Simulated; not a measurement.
## TiC (Fm-3m): free strain along [-110] against strain, fitted and tested on a withheld row

The database entry behind the starting cell differs from later determinations by our own check (0.1 to 0.3 % short, probably kX units), so it need not match the best structure at ambient conditions.

System: TiC (Fm-3m), 1 C and 1 Ti in the cell. From the study “TiC (Fm-3m) under uniaxial strain along [110]”.

Method: DFT PBEsol, scalar-relativistic, plane waves, PAW; PAW set soft_1. Settings shared by all rows: cutoff 420 eV, 16×16×16 k-mesh. The PAW files were made for PBE; the program adapts parts of them to the functional of the run, but their partial waves stay those of PBE, an approximation that was not tested in this session. Only the zone centre was solved, so an instability at another wavevector cannot show here.

Stress is positive in compression; energies are extrapolated to zero smearing, and E0 is that at rest; the edges not held and the atoms are relaxed in each cell; all runs use 16×16×16 k points and Methfessel-Paxton smearing of 0.2 eV.

Results; the value marked ? is withheld:

```tsv
strain (%)	free strain along [-110] (%)
-4	1.285
-3	0.949
-2	0.621
-1	0.304
0	0.000
1	-0.287
2	-0.556
3	?
4	-1.038
```

**Question.** Fit the rows given and predict the free strain along [-110] at strain = 3 %.

**Law.** A free edge answers a strain in proportion at first, so a cubic holds the ratio and its change. In symbols, y = c0 + c1 x + c2 x² + c3 x³, both in %, with free strain along [-110] in %.

**Fit.** Least squares on 8 rows gives c0 = 0.0010326, c1 = -0.29576, c2 = 0.0076767 and c3 = 3.3480e-4.

```tsv
strain (%)	computed	fit	computed − fit
-4	1.285	1.2855	-0.0005
-3	0.949	0.9484	0.0006
-2	0.621	0.6206	0.0004
-1	0.304	0.3041	-0.0001
0	0.000	0.0010	-0.0010
1	-0.287	-0.2867	-0.0003
2	-0.556	-0.5571	0.0011
4	-1.038	-1.0378	-0.0002
```

At zero strain the ratio is −c1 = 0.296, the Poisson ratio for this pair of directions.

**Prediction.** At strain = 3 % the law predicts -0.8081 %. The computed value is -0.803 %, 0.0051 above the prediction (0.6 % of it). The row lies between fitted rows, so this is an interpolation. The miss is 8 times the rms residual of the fit, 0.0006.

Measured cost of this study's runs, whether or not they are used above (PBEsol, TiC, 2 atoms, k-mesh 16×16×16, cutoff 420 eV), all on 4 threads of Intel Xeon at 2.70GHz, shared host:

| run | runs | wall time |
| --- | --- | --- |
| cell relaxation | 10 | 3.5 to 20 s each |
| DFPT phonons | 9 | 8.2 to 38 s each |

[Logs are printed without paths, hosts, clocks, repeated set-up lines and the standing remarks that a program may print on its own settings, such as how far it seeks lower states.]

[Hosts, paths, dates, database ids (printed as entryN), source tags and the programs' standing remarks are cut or masked in the printed files.]
